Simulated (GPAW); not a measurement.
# Ti K-edge XANES of Ti on a Zr site in ZrSi2, part 3 of 3

What would an atomic-resolution core-loss or X-ray measurement see at and around this defect? System: Ti on a Zr site in ZrSi2.

GPAW 26.7.0; X-ray absorption from dipole matrix elements to empty bands, plane-wave PAW PBE.

So far. Step 5 (Spectrum with XCH, Ti atom 1): Main maxima below 25 eV (height): 2.0 eV (0.63), 7.2 eV (1.25) and 19.6 eV (1.55). A K edge sees empty p states, which here mix into the lowest empty bands, so that weight starts at the zero. Step 5 (Spectrum with XCH, Ti atom 1): The total-energy difference is 4983.71 eV. One term is added: -22.82 eV, since the hole is spin-paired here and a spin-polarised one costs that much less in the free atom (computed apart). The photon energy is then 4960.89 eV.

The database entry behind the starting cell differs from later determinations by our own check (a about 0.3 % long), so it need not match the best structure at ambient conditions.

### 7. Spectrum with XCH, Si atom 22

The holes are 7.4 Å apart. The excited electron is kept in the cell, where it fills the lowest empty states and screens the hole. After the field has converged, empty bands are computed with the density fixed and the dipole matrix elements are summed.

The absorber has 2 Si at 2.42 to 2.45 Å, 1 Ti at 2.67 Å, 3 Zr at 2.71 to 2.74 Å and 2 Zr at 2.99 to 3.04 Å (8-fold; 2.7 Å from the defect atom).

Input file xas.py:

```python
import numpy as np
from ase import Atoms
from ase.parallel import parprint, paropen
from gpaw import GPAW, PW, FermiDirac, Mixer, MixerDif, setup_paths
from gpaw.test import gen
setup_paths.insert(0, '.')
gen('Si', name='fch1s', xcname='PBE', corehole=(1, 0, 1), write_xml=True)
from gpaw.mpi import world
world.barrier()

atoms = Atoms('TiZr7Si16',
    cell=[[-7.412, 0, 0],
     [1.853, -7.3675, 0],
     [3.706, 0, 7.344]],
    scaled_positions=[[0.6161246, 0.2130253, 0.1249998],
     [0.8665119, 0.208477, 0.6285533],
     [0.1148992, 0.2088527, 0.125],
     [0.3629587, 0.208477, 0.6214468],
     [0.1335088, 0.7895654, 0.3736372],
     [0.3847315, 0.7879501, 0.8747765],
     [0.6349549, 0.7879501, 0.3752234],
     [0.8848715, 0.7895654, 0.8763628],
     [0.9320897, 0.4940401, 0.1250002],
     [0.1862703, 0.4983131, 0.6247814],
     [0.4389957, 0.4938865, 0.1250002],
     [0.6864891, 0.4983131, 0.6252191],
     [0.8102413, 0.4949073, 0.3716192],
     [0.0631431, 0.5001425, 0.8755585],
     [0.3125844, 0.5001425, 0.3744411],
     [0.5636219, 0.4949072, 0.8783805],
     [0.7835154, 0.8954715, 0.125],
     [0.0366199, 0.8963447, 0.6251132],
     [0.2889738, 0.8946719, 0.125],
     [0.5365067, 0.896345, 0.6248868],
     [0.9577036, 0.1121981, 0.3716217],
     [0.2235078, 0.1118574, 0.878538],
     [0.4699702, 0.1118579, 0.3714617],
     [0.7110817, 0.1121986, 0.8783789]],
    pbc=True)
atoms.calc = calc = GPAW(legacy_gpaw=True, mode=PW(400, force_complex_dtype=True), xc='PBE', setups={21: 'fch1s'},
    kpts={'size': (3, 2, 3), 'gamma': True}, occupations=FermiDirac(0.1),
    charge=-1, mixer=Mixer(0.1, 5, 50), maxiter=150,
    convergence={'density': 0.0001, 'eigenstates': 1e-6}, txt='scf.txt')
energy = atoms.get_potential_energy() + calc.get_reference_energy()
ef = calc.get_fermi_level()
out = dict(energy=energy, fermi=ef, forces=atoms.get_forces().tolist())
parprint(f'all-electron energy {energy:.4f} eV, Fermi level {ef:.4f} eV')
ev = np.array([[calc.get_eigenvalues(k, s) for k in range(len(calc.get_ibz_k_points()))] for s in range(calc.get_number_of_spins())])
out['homo'], out['lumo'], out['counts'] = ev[ev < ef].max(), ev[ev > ef].min(), sorted(set((ev < ef).sum((0, 2)).tolist()))
out['filled'] = (ev[:, 0] < ef).sum(1).tolist()

from ase.units import Ha
from gpaw.xas import dipole_matrix_elements
nb = int(calc.get_number_of_electrons() / 2) + 227
top, nb = nb, nb + 8 + nb // 12
nscf = calc.fixed_density(kpts={'size': (3, 3, 3), 'gamma': True}, nbands=nb,
    convergence={'bands': top, 'eigenstates': 5e-3}, maxiter=60, txt='nscf.txt')
cell = atoms.cell.array
ops = [cell.T @ U.T @ np.linalg.inv(cell.T) for U in nscf.wfs.kd.symmetry.op_scc]
E = np.arange(-6, 28, 0.1)
fwhm = np.interp(E, [4, 25], [0.9, 3.5])
Y, X, zero, highest = 0, 0, 1e9, 1e9
for spin in range(nscf.get_number_of_spins()):
    wfs = nscf.wfs
    mine = wfs.bd.get_slice()  # this rank's bands
    A = dipole_matrix_elements(wfs.setups[21])
    eps = np.zeros((wfs.kd.nibzkpts, nb))
    d = np.zeros((3, A.shape[1], wfs.kd.nibzkpts, nb), complex)
    for kpt in wfs.kpt_u:
        if kpt.s == spin and 21 in kpt.P_ani:
            eps[kpt.k, mine] = kpt.eps_n * Ha
            d[:, :, kpt.k, mine] = (kpt.weight * wfs.nspins / 2) ** 0.5 * np.inner(A, kpt.P_ani[21])
    world.sum(eps)
    world.sum(d)
    T = np.einsum('amkn,bmkn->abkn', d, d.conj()).real
    T = sum(np.einsum('ai,ijkn,bj->abkn', R, T, R) for R in ops) / len(ops)
    empty = eps > ef
    zero, highest = min(zero, eps[empty].min()), min(highest, eps[:, top - 1].min())
    lines = [(eps, T, empty)] if spin == 0 else lines + [(eps, T, empty)]
for eps, T, empty in lines:
    f = np.einsum('aakn->akn', T).reshape(3, -1)
    x = eps.ravel() - zero
    w = np.interp(x, E, fwhm) / 2.35482
    g = np.exp(-0.5 * ((E[:, None] - x) / w) ** 2) / (w * (2 * np.pi) ** 0.5)
    Y = Y + (f * empty.ravel()) @ g.T
    X = X + (f * ~empty.ravel()) @ g.T
out.update(E=E.round(2).tolist(), xas=Y.tolist(), xes=X.tolist(), zero=zero, valid=highest - zero, nk=len(eps), nb=nb)
for i in range(0, len(E), 10):
    parprint(f'{E[i]:7.2f}', *(f'{v:10.3e}' for v in Y[:, i]))
import json
with paropen('out.json', 'w') as f:
    json.dump(out, f)
```

Command:

```sh
$ OMP_NUM_THREADS=1 mpirun -n 4 gpaw python xas.py
```

Numbers of over 12 decimals in the logs are rounded to 6 here.

Log:

```text
Input parameters:
  charge: -1
  convergence: {density: 0.0001,
                eigenstates: 1e-06}
  kpts: {gamma: True,
         size: (3, 2, 3)}
  maxiter: 150
  mixer: {backend: pulay,
          beta: 0.1,
          method: separate,
          nmaxold: 5,
          weight: 50}
  mode: {ecut: 400.0,
         force_complex_dtype: True,
         name: pw}
  occupations: {fixmagmom: False,
[...]
*p    :     0.471994
*d    :     0.000000
--------------------------------

Diagonalizing with gridspacing h=0.050

state   all-electron     PAW
-------------------------------
3s:      -0.832019    -0.832268
3p:      -0.528006    -0.528057
*d:                   -0.145245
*f:                   -0.019937
-------------------------------
all-electron energy -832968.8494 eV, Fermi level 9.6445 eV
[...]
26.00  4.337e-06  4.652e-06  3.606e-06
  27.00  4.181e-06  4.249e-06  3.771e-06
[key lines of the parts left out:]
Converged after 17 iterations.
Dipole moment: (1.367897, -2.284166, 2.341797) |e|*Ang
Free energy:   -169.892418
Fermi level: 9.64453
```

Run time: 2.8 min. Hardware: 4 MPI ranks of Intel Xeon 6975P-C (Granite Rapids), shared host; peak memory 0.72 GiB.

The Si K spectrum, Si atom 22, excited-electron core hole (neutral cell) (energy from the lowest empty level; intensity scaled to a mean of 1 over the first 20 eV):

```tsv
E (eV)	isotropic	ε ∥ x	ε ∥ y	ε ∥ z
-2.0	0.00	0.00	0.00	0.00
-1.5	0.00	0.00	0.00	0.00
-1.0	0.00	0.00	0.01	0.00
-0.5	0.08	0.05	0.12	0.08
0.0	0.49	0.30	0.75	0.42
0.5	0.98	0.54	1.69	0.72
1.0	1.21	0.72	1.93	0.96
1.5	1.37	1.08	1.69	1.35
2.0	1.31	1.10	1.56	1.29
2.5	1.26	0.93	1.74	1.11
3.0	1.28	0.95	1.77	1.11
3.5	1.43	1.29	1.64	1.36
4.0	1.47	1.54	1.43	1.44
4.5	1.35	1.51	1.31	1.22
5.0	1.34	1.50	1.38	1.12
5.5	1.29	1.36	1.34	1.17
6.0	1.19	1.18	1.09	1.29
6.5	1.15	1.15	0.91	1.39
7.0	1.17	1.14	0.96	1.40
7.5	1.09	1.08	0.95	1.25
8.0	0.93	1.03	0.79	0.98
8.5	0.86	1.06	0.68	0.84
9.0	0.87	1.12	0.66	0.83
9.5	0.85	1.07	0.66	0.83
10.0	0.82	0.92	0.65	0.88
10.5	0.81	0.79	0.66	0.98
11.0	0.82	0.76	0.67	1.03
11.5	0.82	0.78	0.67	1.01
12.0	0.83	0.79	0.71	0.98
12.5	0.86	0.79	0.80	0.99
13.0	0.91	0.79	0.91	1.03
13.5	0.94	0.79	0.97	1.07
14.0	0.95	0.81	0.96	1.08
14.5	0.93	0.82	0.90	1.06
15.0	0.88	0.81	0.83	0.99
15.5	0.82	0.77	0.77	0.91
16.0	0.78	0.74	0.74	0.85
16.5	0.77	0.72	0.75	0.83
17.0	0.78	0.71	0.78	0.85
17.5	0.80	0.72	0.83	0.87
18.0	0.82	0.72	0.88	0.87
18.5	0.83	0.72	0.92	0.86
19.0	0.84	0.73	0.96	0.82
19.5	0.84	0.74	0.99	0.78
20.0	0.84	0.75	1.02	0.74
20.5	0.83	0.77	1.03	0.71
21.0	0.83	0.79	1.02	0.68
21.5	0.83	0.81	1.01	0.66
22.0	0.82	0.83	0.98	0.65
22.5	0.82	0.84	0.96	0.65
23.0	0.81	0.85	0.93	0.66
23.5	0.81	0.86	0.91	0.66
24.0	0.81	0.87	0.90	0.67
24.5	0.82	0.87	0.91	0.68
25.0	0.82	0.87	0.92	0.68
25.5	0.83	0.86	0.92	0.69
```

Main maxima below 24 eV (height): 1.6 eV (1.39), 3.8 eV (1.50), 13.9 eV (0.95) and 19.5 eV (0.84). A K edge sees empty p states on the absorber.

The total-energy difference is 1851.42 eV. One term is added: -14.97 eV, since the hole is spin-paired here and a spin-polarised one costs that much less in the free atom (computed apart). The photon energy is then 1836.45 eV. The tabulated edge of the element is 1839 eV. The functional leaves an error of a few eV in such absolute values.

### 8. Spectrum with XCH, Si atom 18

The holes are 7.4 Å apart. The excited electron is kept in the cell, where it fills the lowest empty states and screens the hole. After the field has converged, empty bands are computed with the density fixed and the dipole matrix elements are summed.

The absorber has 2 Si at 2.45 Å, 3 Zr at 2.73 Å, 1 Zr at 2.73 Å and 2 Zr at 2.95 Å (8-fold; 4.7 Å from the defect atom).

Edit xas.py of step 7 so:

```diff
@@ -39,3 +39,3 @@
     pbc=True)
-atoms.calc = calc = GPAW(legacy_gpaw=True, mode=PW(400, force_complex_dtype=True), xc='PBE', setups={21: 'fch1s'},
+atoms.calc = calc = GPAW(legacy_gpaw=True, mode=PW(400, force_complex_dtype=True), xc='PBE', setups={17: 'fch1s'},
     kpts={'size': (3, 2, 3), 'gamma': True}, occupations=FermiDirac(0.1),
@@ -65,3 +65,3 @@
     mine = wfs.bd.get_slice()  # this rank's bands
-    A = dipole_matrix_elements(wfs.setups[21])
+    A = dipole_matrix_elements(wfs.setups[17])
     eps = np.zeros((wfs.kd.nibzkpts, nb))
@@ -69,5 +69,5 @@
     for kpt in wfs.kpt_u:
-        if kpt.s == spin and 21 in kpt.P_ani:
+        if kpt.s == spin and 17 in kpt.P_ani:
             eps[kpt.k, mine] = kpt.eps_n * Ha
-            d[:, :, kpt.k, mine] = (kpt.weight * wfs.nspins / 2) ** 0.5 * np.inner(A, kpt.P_ani[21])
+            d[:, :, kpt.k, mine] = (kpt.weight * wfs.nspins / 2) ** 0.5 * np.inner(A, kpt.P_ani[17])
     world.sum(eps)
```

Log:

```text
Input parameters:
  charge: -1
  convergence: {density: 0.0001,
                eigenstates: 1e-06}
  kpts: {gamma: True,
         size: (3, 2, 3)}
  maxiter: 150
  mixer: {backend: pulay,
          beta: 0.1,
          method: separate,
          nmaxold: 5,
          weight: 50}
  mode: {ecut: 400.0,
         force_complex_dtype: True,
         name: pw}
  occupations: {fixmagmom: False,
[...]
*p    :     0.471994
*d    :     0.000000
--------------------------------

Diagonalizing with gridspacing h=0.050

state   all-electron     PAW
-------------------------------
3s:      -0.832019    -0.832268
3p:      -0.528006    -0.528057
*d:                   -0.145245
*f:                   -0.019937
-------------------------------
all-electron energy -832968.9638 eV, Fermi level 9.6480 eV
[...]
26.00  4.334e-06  4.275e-06  3.447e-06
  27.00  4.178e-06  3.976e-06  3.678e-06
[key lines of the parts left out:]
Converged after 17 iterations.
Dipole moment: (2.722429, -2.709535, 2.464844) |e|*Ang
Free energy:   -170.004558
Fermi level: 9.64802
```

The job ended after 2.9 min (4 MPI ranks; peak memory 0.72 GiB).

The Si K spectrum, Si atom 18, excited-electron core hole (neutral cell) (energy from the lowest empty level; intensity scaled to a mean of 1 over the first 20 eV):

```tsv
E (eV)	isotropic	ε ∥ x	ε ∥ y	ε ∥ z
-2.0	0.00	0.00	0.00	0.00
-1.5	0.00	0.00	0.00	0.00
-1.0	0.00	0.00	0.00	0.00
-0.5	0.08	0.05	0.11	0.08
0.0	0.46	0.28	0.72	0.39
0.5	0.93	0.49	1.62	0.67
1.0	1.10	0.65	1.75	0.91
1.5	1.18	0.90	1.42	1.22
2.0	1.18	1.04	1.20	1.30
2.5	1.28	0.95	1.60	1.29
3.0	1.33	0.88	1.99	1.14
3.5	1.36	1.17	1.70	1.20
4.0	1.42	1.55	1.38	1.32
4.5	1.34	1.55	1.22	1.25
5.0	1.33	1.54	1.34	1.12
5.5	1.32	1.41	1.40	1.17
6.0	1.25	1.20	1.25	1.31
6.5	1.19	1.17	1.03	1.37
7.0	1.18	1.16	0.99	1.38
7.5	1.11	1.10	0.98	1.24
8.0	0.99	1.09	0.85	1.03
8.5	0.95	1.18	0.74	0.93
9.0	0.94	1.25	0.71	0.86
9.5	0.90	1.17	0.71	0.82
10.0	0.87	0.99	0.71	0.90
10.5	0.88	0.85	0.71	1.06
11.0	0.89	0.80	0.72	1.15
11.5	0.87	0.78	0.73	1.11
12.0	0.86	0.78	0.77	1.03
12.5	0.87	0.77	0.83	0.99
13.0	0.90	0.77	0.89	1.02
13.5	0.92	0.78	0.92	1.07
14.0	0.93	0.79	0.91	1.09
14.5	0.91	0.81	0.88	1.05
15.0	0.87	0.80	0.83	0.97
15.5	0.81	0.76	0.78	0.88
16.0	0.76	0.71	0.75	0.81
16.5	0.74	0.68	0.75	0.80
17.0	0.75	0.67	0.77	0.82
17.5	0.78	0.69	0.82	0.84
18.0	0.81	0.70	0.87	0.86
18.5	0.83	0.72	0.93	0.85
19.0	0.85	0.73	0.98	0.83
19.5	0.85	0.74	1.02	0.79
20.0	0.85	0.75	1.05	0.75
20.5	0.84	0.77	1.05	0.70
21.0	0.83	0.78	1.04	0.66
21.5	0.82	0.80	1.02	0.64
22.0	0.81	0.82	0.98	0.64
22.5	0.81	0.84	0.94	0.64
23.0	0.80	0.85	0.90	0.65
23.5	0.80	0.86	0.86	0.66
24.0	0.79	0.87	0.85	0.66
24.5	0.79	0.88	0.84	0.66
25.0	0.80	0.88	0.85	0.67
25.5	0.80	0.87	0.85	0.67
```

Main maxima below 24 eV (height): 3.9 eV (1.42), 11.0 eV (0.89), 13.9 eV (0.93) and 19.5 eV (0.85). 

The total-energy difference is 1851.31 eV. With the free-atom term of -14.97 eV for this edge, the photon energy is 1836.34 eV.

### 9. Site by site

```tsv
atom	surroundings	onset shift (eV)	energy of the highest intensity below 24 eV
22	2 Si at 2.42 to 2.45 Å, 1 Ti at 2.67 Å, 3 Zr at 2.71 to 2.74 Å and 2 Zr at 2.99 to 3.04 Å (8-fold; 2.7 Å from the defect atom)	+0.00	3.8
18	2 Si at 2.45 Å, 3 Zr at 2.73 Å, 1 Zr at 2.73 Å and 2 Zr at 2.95 Å (8-fold; 4.7 Å from the defect atom)	-0.12	3.9
```

On one energy scale, from the first site's zero:

```tsv
E (eV)	atom 22	atom 18
-2.0	0.00	0.00
-1.0	0.00	0.01
0.0	0.49	0.58
1.0	1.21	1.12
2.0	1.31	1.19
3.0	1.28	1.33
4.0	1.47	1.40
5.0	1.34	1.34
6.0	1.19	1.23
7.0	1.17	1.17
8.0	0.93	0.97
9.0	0.87	0.94
10.0	0.82	0.87
11.0	0.82	0.89
12.0	0.83	0.86
13.0	0.91	0.90
14.0	0.95	0.93
15.0	0.88	0.85
16.0	0.78	0.75
17.0	0.78	0.76
18.0	0.82	0.82
19.0	0.84	0.85
20.0	0.84	0.85
21.0	0.83	0.83
22.0	0.82	0.81
23.0	0.81	0.80
24.0	0.81	0.79
25.0	0.82	0.80
```

### 10. Results

```json
{
 "absorber and edge": "Ti K, atom 1 of the ground-state input (counted from 1)",
 "surroundings": "8 Si at 2.66 to 2.76 Å and 2 Si at 2.97 to 2.98 Å (10-fold; the defect atom itself)",
 "highest intensity below 24 eV": "19.6 eV above the zero, height 1.55",
 "photon energy of the zero, with the added terms": "4960.9 eV (raw 4983.7 eV; uncertain by a few eV)"
}
```

**Reading.** The Ti K edge of atom 1, with 8 Si at 2.66 to 2.76 Å and 2 Si at 2.97 to 2.98 Å (10-fold; the defect atom itself), has its highest intensity of the first 24 eV at 19.6 eV above the zero, near 4980 eV in photon energy (uncertain by a few eV), 1.5 times the mean level of the first 20 eV (Gaussian full width 0.94 eV up to 4 eV, rising linearly to 3.5 eV at 25 eV). The Si K spectra of the 2 sites differ in shape by up to 5 % r.m.s. after the best shift, and their zeros spread over 0.12 eV. At the Ti K edge of atom 1 polarisation matters most near 7.9 eV, where the curves differ by 0.8 on this scale. The strongest dipole feature below the main edge lies at 2.0 eV (height 0.63); the site lacks an inversion centre, which allows local p–d mixing besides the mixing with the neighbours' empty states; the run doesn't separate the two. Quadrupole 1s→3d transitions, which feed the pre-edge, are not in the dipole spectrum. In so small a cell the defects form an ordered array, and no site is far from one. The mesh is coarse (0.32 Å⁻¹ between points), so small maxima may be mesh ripples. Lifetime broadening is put in by hand, and intensities beyond about 20 eV depend on it and on the partial waves.

[Banner, clock and machine lines of the logs are left out without a mark of their own.]

[Logs are printed without paths, hosts, clocks, repeated set-up lines and the standing remarks that a program may print on its own settings, such as how far it seeks lower states.]

[Hosts, paths, dates, database ids (printed as entryN), source tags and the programs' standing remarks are cut or masked in the printed files.]

[Lists of maxima count a maximum above −3 eV only where it reaches 4 % of the highest in the window and stands out from its surroundings by 2 % of it (1.5 % where it reaches 55 %); shoulders and weaker maxima are passed over, and of the rest the first, up to two pre-edge ones and the few strongest are named.]
